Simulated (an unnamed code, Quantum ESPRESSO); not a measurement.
# TlCl (Pm-3m): third-order response, part 2 of 3

Which lines does TlCl (Pm-3m) show in Raman and infrared spectra?

Quantum ESPRESSO 8.0 development, patched; DFT LDA, scalar-relativistic, plane waves, PseudoDojo norm-conserving pseudopotentials.

So far. Step 2 (A probe with smearing): A gap of 1.9 eV opens on this mesh, so the crystal is taken as an insulator; the start stands at -3.2 GPa. Step 4 (Self-consistent run for the response): The cell stands at -0.022 GPa, close enough for phonons. The relaxed cell has a = 3.693 Å (conventional setting).

The database entry behind the starting cell differs from later determinations by our own check (0.1 to 0.3 % short, probably kX units), so it need not match the best structure at ambient conditions.

## Step 5: Linear response at Γ

At q = 0 one unit cell holds all displacements; symmetry groups them into irreducible representations that are solved one by one. The response to a field gives ε∞ and the Born charges, which polar modes need. Third-order response adds the Raman tensors.

ph.in

```
phonons
&INPUTPH
  prefix = 'x'
  outdir = './tmp'
  fildyn = 'g.dyn'
  tr2_ph = 1.0d-18
  epsil  = .true.
  lraman = .true.
  elop   = .true.
/
0.000000000000 0.000000000000 0.000000000000
```

On the command line:

```console
$ OMP_NUM_THREADS=1 mpirun -n 2 ph.x -nk 2 -in ph.in > ph.out
```

What it wrote:

```text
[banners, grids, parts of the stress and lines that vanish by symmetry left out]
[banner, memory and clock lines left out]
Program PHONON v.8.0dev

     Dynamical matrices for q-points given in input
     (   1q-points):
       N         xq(1)         xq(2)         xq(3)
       1   0.000000000   0.000000000   0.000000000

     ./tmp/x.save/

     IMPORTANT: XC functional enforced from input :
     Exchange-correlation= PW
                           (   1   4   0   0   0   0   0)
     Any further DFT definition will be discarded
     Please, verify this is what you really want

     G-vector sticks info

     Reading collected, re-writing distributed wavefunctions in ./tmp/

     Number and degeneracy of irreps per q-point
       N         xq(1)         xq(2)         xq(3)   N irreps
       1   0.000000000   0.000000000   0.000000000       2
        3   3

     Calculation of q =    0.0000000   0.0000000   0.0000000

     phonons

     bravais-lattice index     =            1
     lattice parameter (alat)  =       6.9788  a.u.
     unit-cell volume          =     339.8976 (a.u.)^3
     number of atoms/cell      =            2
     number of atomic types    =            2
     kinetic-energy cut-off    =      62.0000  Ry
     charge density cut-off    =     248.0000  Ry
     convergence threshold     =      1.0E-18
     beta                      =       0.7000
     number of iterations used =            4
     Exchange-correlation= PW
                           (   1   4   0   0   0   0   0)

     celldm(1)=    6.97883  celldm(2)=    0.00000  celldm(3)=    0.00000
     celldm(4)=    0.00000  celldm(5)=    0.00000  celldm(6)=    0.00000

     crystal axes: (cart. coord. in units of alat)
               a(1) = (  1.0000  0.0000  0.0000 )
               a(2) = (  0.0000  1.0000  0.0000 )
               a(3) = (  0.0000  0.0000  1.0000 )

     reciprocal axes: (cart. coord. in units 2 pi/alat)
               b(1) = (  1.0000  0.0000  0.0000 )
               b(2) = (  0.0000  1.0000  0.0000 )
               b(3) = (  0.0000  0.0000  1.0000 )

     Atoms inside the unit cell:

     Cartesian axes

     site n.  atom      mass           positions (alat units)
        1  Tl    204.3800   tau(    1) = (    0.00000    0.00000    0.00000  )
        2  Cl     35.4500   tau(    2) = (    0.50000    0.50000    0.50000  )

     Computing dynamical matrix for
                    q = (   0.0000000   0.0000000   0.0000000 )

     49 Sym.Ops. (with q -> -q+G )

     G cutoff =  305.9549  (  22335 G-vectors)     FFT grid: ( 36, 36, 36)
     number of k points=    20
                       cart. coord. in units 2pi/alat
        k(    1) = (   0.0000000   0.0000000   0.0000000), wk =   0.0092593
        k(    2) = (   0.0000000   0.0000000   0.1666667), wk =   0.0555556
        k(    3) = (   0.0000000   0.0000000   0.3333333), wk =   0.0555556
        [... further k-points left out ...]

     PseudoPot. # 1 for Tl read from file:
     ./pseudo/Tl.upf
     Pseudo is Norm-conserving + core correction, Zval = 13.0

     PseudoPot. # 2 for Cl read from file:
     ./pseudo/Cl.upf
     Pseudo is Norm-conserving + core correction, Zval =  7.0

     Mode symmetry, O_h (m-3m)  point group:

     Electric field:
     Dielectric constant
     Born effective charges as d Force / d E
     Raman tensor
     Electro-optic tensor

     Atomic displacements:
     There are    2 irreducible representations

     Representation     1      3 modes -  To be done

     Representation     2      3 modes -  To be done

     Alpha used in Ewald sum =   2.4000

     Electric Fields Calculation

     The passes end when |ddv_scf|^2 is under  1.2E-19 (on this mesh; tr2_ph alone asks  1.0E-18)

      iter #   1   av.it.:   7.3
      thresh= 1.000E-02 alpha_mix =  0.700 |ddv_scf|^2 =  6.192E-07

      [... iterations left out ...]
      iter #   8   av.it.:  12.4
      thresh= 1.037E-09 alpha_mix =  0.700 |ddv_scf|^2 =  8.454E-20

     End of electric fields calculation

          Dielectric constant in cartesian axis

          (       6.673588335       0.000000000       0.000000000 )
          (       0.000000000       6.673588335       0.000000000 )
          (       0.000000000       0.000000000       6.673588335 )

          Effective charges (d Force / dE) in cartesian axis without acoustic sum rule applied (asr)

           atom    1  Tl    Mean Z*:        2.12971
      Ex  (        2.12971        0.00000        0.00000 )
      Ey  (        0.00000        2.12971        0.00000 )
      Ez  (        0.00000        0.00000        2.12971 )
           atom    2  Cl    Mean Z*:       -2.15606
      Ex  (       -2.15606        0.00000        0.00000 )
      Ey  (        0.00000       -2.15606        0.00000 )
      Ez  (        0.00000        0.00000       -2.15606 )

          Effective charges Sum: Mean:       -0.02635
             -0.02635        0.00000        0.00000
              0.00000       -0.02635        0.00000
              0.00000        0.00000       -0.02635

          Effective charges (d Force / dE) in cartesian axis with asr applied:
           atom    1  Tl    Mean Z*:        2.14288
      E*x (        2.14288        0.00000        0.00000 )
      E*y (        0.00000        2.14288        0.00000 )
      E*z (        0.00000        0.00000        2.14288 )
           atom    2  Cl    Mean Z*:       -2.14288
      E*x (       -2.14288        0.00000        0.00000 )
      E*y (        0.00000       -2.14288        0.00000 )
      E*z (        0.00000        0.00000       -2.14288 )

     Calling punch_plot_e
     Writing on file  drho

     Computing Pc [DH,Drho] |psi>

     Derivative coefficient:  0.001000    Threshold: 1.00E-12
     Message from routine dhdrhopsi:
     some bands at k + dk did not converge to eth_ns: the Raman tensors may be inaccurate, compare with a run at another eth_ns or dek
     Non-scf  u_k: avg # of iterations = 19.5
     Non-scf Du_k: avg # of iterations = 31.1

          Dielectric constant from finite-differences

          (       6.673560613       0.000000000       0.000000000 )
          (       0.000000000       6.673560613       0.000000000 )
          (       0.000000000       0.000000000       6.673560613 )

              Electro-optic tensor is defined as
            the derivative of the dielectric tensor
              with respect to one electric field
                 units are Rydberg a.u.

            to obtain the static chi^2 multiply by 1/2

            to convert to pm/Volt multiply per 2.7502

          Electro-optic tensor in cartesian axis:

          (       0.000000000       0.000000000       0.000000000 )
          (       0.000000000       0.000000000      -0.000000000 )
          (       0.000000000      -0.000000000       0.000000000 )

          (       0.000000000       0.000000000       0.000000000 )
          (       0.000000000       0.000000000       0.000000000 )
          (      -0.000000000       0.000000000       0.000000000 )

          (       0.000000000       0.000000000       0.000000000 )
          (      -0.000000000       0.000000000       0.000000000 )
          (       0.000000000       0.000000000       0.000000000 )

          Electro-optic tensor: contribution #   1

          (       0.000000000       0.000000000       0.000000000 )
          (       0.000000000       0.000000000      -0.000000000 )
          (       0.000000000      -0.000000000       0.000000000 )

          (       0.000000000       0.000000000       0.000000000 )
          (       0.000000000       0.000000000       0.000000000 )
          (       0.000000000       0.000000000       0.000000000 )

          (       0.000000000      -0.000000000       0.000000000 )
          (      -0.000000000       0.000000000       0.000000000 )
          (       0.000000000       0.000000000       0.000000000 )

          Electro-optic tensor: contribution #   2

          (       0.000000000       0.000000000       0.000000000 )
          (       0.000000000       0.000000000       0.000000000 )
          (       0.000000000      -0.000000000       0.000000000 )

          (       0.000000000       0.000000000      -0.000000000 )
          (       0.000000000       0.000000000       0.000000000 )
          (       0.000000000       0.000000000       0.000000000 )

          (       0.000000000       0.000000000       0.000000000 )
          (      -0.000000000       0.000000000       0.000000000 )
          (       0.000000000       0.000000000       0.000000000 )

     Computing Second order response

      iter #   1   av.it.:   8.8
      thresh= 1.000E-02 alpha_mix =  0.700 |ddv_scf|^2 =  4.722E-06

      [... iterations left out ...]
      iter #  11   av.it.:  12.5
      thresh= 4.234E-11 alpha_mix =  0.700 |ddv_scf|^2 =  4.069E-21

          Raman tensor (au^-1) in cartesian axis

           atom      1
          (       0.000000000       0.000000000       0.000000000 )
          (       0.000000000       0.000000000       0.000000000 )
          (       0.000000000       0.000000000       0.000000000 )

          (       0.000000000       0.000000000      -0.000000000 )
          (       0.000000000       0.000000000       0.000000000 )
          (      -0.000000000       0.000000000       0.000000000 )

          (       0.000000000       0.000000000       0.000000000 )
          (       0.000000000       0.000000000       0.000000000 )
          (       0.000000000       0.000000000       0.000000000 )

           atom      2
          (       0.000000000       0.000000000       0.000000000 )
          (       0.000000000       0.000000000       0.000000000 )
          (       0.000000000       0.000000000       0.000000000 )

          (       0.000000000       0.000000000       0.000000000 )
          (       0.000000000       0.000000000       0.000000000 )
          (       0.000000000       0.000000000       0.000000000 )

          (       0.000000000       0.000000000       0.000000000 )
          (       0.000000000       0.000000000       0.000000000 )
          (       0.000000000       0.000000000       0.000000000 )

     Raman tensor (A^2)

     atom #    1    pol.  1
      0.000000000000E+00      0.000000000000E+00      0.000000000000E+00
      0.000000000000E+00      0.000000000000E+00      0.588101448247E-20
      0.000000000000E+00      0.588101448247E-20      0.000000000000E+00
     atom #    1    pol.  2
      0.000000000000E+00      0.000000000000E+00     -0.213855072090E-20
      0.000000000000E+00      0.000000000000E+00      0.000000000000E+00
[...]
atom #    1    pol.  3
[...]
atom #    2    pol.  1
[...]
atom #    2    pol.  2
[...]
atom #    2    pol.  3
[...]
0.000000000000E+00      0.000000000000E+00      0.000000000000E+00

     Representation #   1 modes #   1   2   3

     Self-consistent Calculation

     The passes end when |ddv_scf|^2 is under  1.2E-19 (on this mesh; tr2_ph alone asks  1.0E-18)

      iter #   1   av.it.:   6.5
      thresh= 1.000E-02 alpha_mix =  0.700 |ddv_scf|^2 =  5.901E-07

      [... iterations left out ...]
      iter #   9   av.it.:  11.9
      thresh= 5.156E-11 alpha_mix =  0.700 |ddv_scf|^2 =  2.452E-20

     End of self-consistent calculation

     Convergence has been achieved

     Representation #   2 modes #   4   5   6

     Self-consistent Calculation

     The passes end when |ddv_scf|^2 is under  1.2E-19 (on this mesh; tr2_ph alone asks  1.0E-18)

      iter #   1   av.it.:   8.0
      thresh= 1.000E-02 alpha_mix =  0.700 |ddv_scf|^2 =  3.999E-06

      [... iterations left out ...]
      iter #   9   av.it.:  12.4
      thresh= 9.265E-11 alpha_mix =  0.700 |ddv_scf|^2 =  8.329E-20

     End of self-consistent calculation

     Convergence has been achieved

     Number of q in the star =    1
     List of q in the star:
          1   0.000000000   0.000000000   0.000000000

          Dielectric constant in cartesian axis

          (       6.673588335       0.000000000       0.000000000 )
          (       0.000000000       6.673588335       0.000000000 )
          (       0.000000000       0.000000000       6.673588335 )

          Effective charges (d Force / dE) in cartesian axis without acoustic sum rule applied (asr)

           atom    1  Tl    Mean Z*:        2.12971
      Ex  (        2.12971        0.00000        0.00000 )
      Ey  (        0.00000        2.12971        0.00000 )
      Ez  (        0.00000        0.00000        2.12971 )
           atom    2  Cl    Mean Z*:       -2.15606
      Ex  (       -2.15606        0.00000        0.00000 )
      Ey  (        0.00000       -2.15606        0.00000 )
      Ez  (        0.00000        0.00000       -2.15606 )

          Effective charges Sum: Mean:       -0.02635
             -0.02635        0.00000        0.00000
              0.00000       -0.02635        0.00000
              0.00000        0.00000       -0.02635

          Effective charges (d Force / dE) in cartesian axis with asr applied:
           atom    1  Tl    Mean Z*:        2.14288
      E*x (        2.14288        0.00000        0.00000 )
      E*y (        0.00000        2.14288        0.00000 )
      E*z (        0.00000        0.00000        2.14288 )
           atom    2  Cl    Mean Z*:       -2.14288
      E*x (       -2.14288        0.00000        0.00000 )
      E*y (        0.00000       -2.14288        0.00000 )
      E*z (        0.00000        0.00000       -2.14288 )

     Diagonalizing the dynamical matrix

     q = (    0.000000000   0.000000000   0.000000000 )

 **************************************************************************
     freq (    1) =      -0.026269 [THz] =      -0.876232 [cm-1]
     freq (    2) =      -0.026269 [THz] =      -0.876232 [cm-1]
     freq (    3) =      -0.026269 [THz] =      -0.876232 [cm-1]
     freq (    4) =       1.944011 [THz] =      64.845241 [cm-1]
     freq (    5) =       1.944011 [THz] =      64.845241 [cm-1]
     freq (    6) =       1.944011 [THz] =      64.845241 [cm-1]
 **************************************************************************

     Mode symmetry, O_h (m-3m)  point group:

     freq (   1-   3) =         -0.9  [cm-1]   --> T_1u G_15  G_4- I
     freq (   4-   6) =         64.8  [cm-1]   --> T_1u G_15  G_4- I
```

Read from the output:

```
miss of the charge sum rule                                       : 0.02635 e
largest acoustic frequency at the zone centre before the sum rule : -0.88 cm⁻¹
highest optical zone-centre mode (no LO-TO term)                  : 64.85 cm⁻¹
lowest optical zone-centre mode                                   : 64.85 cm⁻¹
mean high-frequency dielectric constant                           : 6.674
largest Born charge in size (third of the trace)                  : 2.156 e
```

Born charge (rows field, columns displacement), before the sum rule (e), principal values of the symmetric part by kind of site:

| atom | atoms with these values | low | middle | high | mean |
| --- | --- | --- | --- | --- | --- |
| Tl1 | 1 | 2.13 | 2.13 | 2.13 | 2.13 |
| Cl2 | 1 | -2.16 | -2.16 | -2.16 | -2.16 |

In full for Cl2:

```
-2.16  0.00  0.00
 0.00 -2.16  0.00
 0.00  0.00 -2.16
```

High-frequency dielectric tensor:

```
6.67 0.00 0.00
0.00 6.67 0.00
0.00 0.00 6.67
```

The acoustic modes at Γ come out as far as 0.9 cm⁻¹ from zero, where they should vanish, a small numerical error; the Born charges miss their sum rule by 0.026 e, which is fair.

## Step 6: Zone-centre analysis

A rigid shift of the crystal must cost nothing, but grids and finite bases break this; the acoustic sum rule is imposed before the matrix is diagonalised again. With Born charges the intensities follow, and the static dielectric tensor.

dynmat.in

```
&INPUT
  fildyn = 'g.dyn'
  asr    = 'simple'
  fileig = 'dynmat.eig'
  lperm  = .true.
/
```

On the command line:

```console
$ dynmat.x -in dynmat.in > dynmat.out
```

What it wrote:

```text
[banner, memory and clock lines left out]
Program DYNMAT v.8.0dev

     Reading Dynamical Matrix from file g.dyn
     ...Force constants read
     ...epsilon and Z* read
     ...Raman cross sections read
     A direction for q was not specified:TO-LO splitting will be absent

     Polarizability (A^3 units)
     multiply by 0.345878 for Clausius-Mossotti correction (not under assume_isolated = 'mt')
        22.740471    0.000000    0.000000
         0.000000   22.740471    0.000000
         0.000000    0.000000   22.740471

     IR activities are in (D/A)^2/amu units

# mode   [cm-1]    [THz]      IR
    1     -0.00   -0.0000    0.0000
    2     -0.00   -0.0000    0.0000
    3     -0.00   -0.0000    0.0000
    4     64.83    1.9437    3.5068
    5     64.83    1.9437    3.5068
    6     64.83    1.9437    3.5068

Electronic dielectric permittivity tensor (relative, adimensional)
         6.673588    0.000000    0.000000
         0.000000    6.673588    0.000000
         0.000000    0.000000    6.673588

 ... with zone-center polar mode contributions
        42.000030    0.000000    0.000000
         0.000000   42.000030    0.000000
         0.000000    0.000000   42.000030
```

This step gave:

- highest optical zone-centre mode (no LO-TO term): 64.83 cm⁻¹
- lowest optical zone-centre mode: 64.83 cm⁻¹
- mean static dielectric constant: 42

Unit eigenvectors of the mass-weighted matrix after the sum rule; no LO-TO term. Modes at Γ, with each element's share of the kinetic energy:

| mode | frequency (cm⁻¹) | symmetry | Tl % | Cl % |
| --- | --- | --- | --- | --- |
| 1 | 0.0 | acoustic | 85 | 15 |
| 2 | 0.0 | acoustic | 85 | 15 |
| 3 | 0.0 | acoustic | 85 | 15 |
| 4 | 64.8 | T1u | 15 | 85 |
| 5 | 64.8 | T1u | 15 | 85 |
| 6 | 64.8 | T1u | 15 | 85 |

Displacements in mode 4 (64.8 cm⁻¹), the largest set to 1:
```
Tl1  0.00 -0.17  0.00
Cl2  0.00  1.00  0.00
```

Degenerate modes summed, no LO-TO term. Infrared lines, with heights relative to the strongest:

| position (cm⁻¹) | lines merged | label | IR intensity, relative |
| --- | --- | --- | --- |
| 65 | 3 | T1u | 100 |

Static dielectric tensor (ions relaxed, fixed cell):

```
42.00  0.00  0.00
 0.00 42.00  0.00
 0.00  0.00 42.00
```

The rule moves no optical mode by more than 0.1 cm⁻¹.

## Step 7: Sum rules set otherwise (asr crystal)

The rule can be imposed in more than one way; the choices should agree where the raw error is small.

dynmat.in

```
&INPUT
  fildyn = 'g.dyn'
  asr    = 'crystal'
  fileig = 'dynmat.eig'
  lperm  = .true.
/
```

On the command line:

```console
$ dynmat.x -in dynmat.in > dynmat.out
```

What it wrote:

```text
[banner, memory and clock lines left out]
Program DYNMAT v.8.0dev

     Reading Dynamical Matrix from file g.dyn
     ...Force constants read
     ...epsilon and Z* read
     ...Raman cross sections read
     Acoustic Sum Rule: || Z*(ASR) - Z*(orig)|| =    3.226814E-02
     Acoustic Sum Rule: ||dyn(ASR) - dyn(orig)||=    3.130920E-05
     A direction for q was not specified:TO-LO splitting will be absent

     Polarizability (A^3 units)
     multiply by 0.345878 for Clausius-Mossotti correction (not under assume_isolated = 'mt')
        22.740471    0.000000    0.000000
         0.000000   22.740471    0.000000
         0.000000    0.000000   22.740471

     IR activities are in (D/A)^2/amu units

# mode   [cm-1]    [THz]      IR
    1     -0.00   -0.0000    0.0000
    2     -0.00   -0.0000    0.0000
    3      0.00    0.0000    0.0000
    4     64.82    1.9433    3.5068
    5     64.82    1.9433    3.5068
    6     64.82    1.9433    3.5068

Electronic dielectric permittivity tensor (relative, adimensional)
         6.673588    0.000000    0.000000
         0.000000    6.673588    0.000000
         0.000000    0.000000    6.673588

 ... with zone-center polar mode contributions
        42.012834   -0.000000    0.000000
        -0.000000   42.012834    0.000000
         0.000000    0.000000   42.012834
```

Read from the output:

| Item | Value |
| --- | --- |
| highest optical zone-centre mode (no LO-TO term) | 64.82 cm⁻¹ |
| lowest optical zone-centre mode | 64.82 cm⁻¹ |
| mean static dielectric constant | 42.01 |

Zone-centre frequencies as printed; negative means imaginary. Modes:

| mode | frequency (cm⁻¹) |
| --- | --- |
| 1 | 0 |
| 2 | 0 |
| 3 | 0 |
| 4 | 64.82 |
| 5 | 64.82 |
| 6 | 64.82 |

Against the first rule no mode moves by more than 0.1 cm⁻¹.

(Continued in part 3 of 3.)

[Host names and launcher messages were left out of these logs when they were recorded.]

[Logs are printed without paths, hosts, clocks, repeated set-up lines and the standing remarks that a program may print on its own settings, such as how far it seeks lower states.]

[Hosts, paths, dates, database ids (printed as entryN), source tags and the programs' standing remarks are cut or masked in the printed files.]
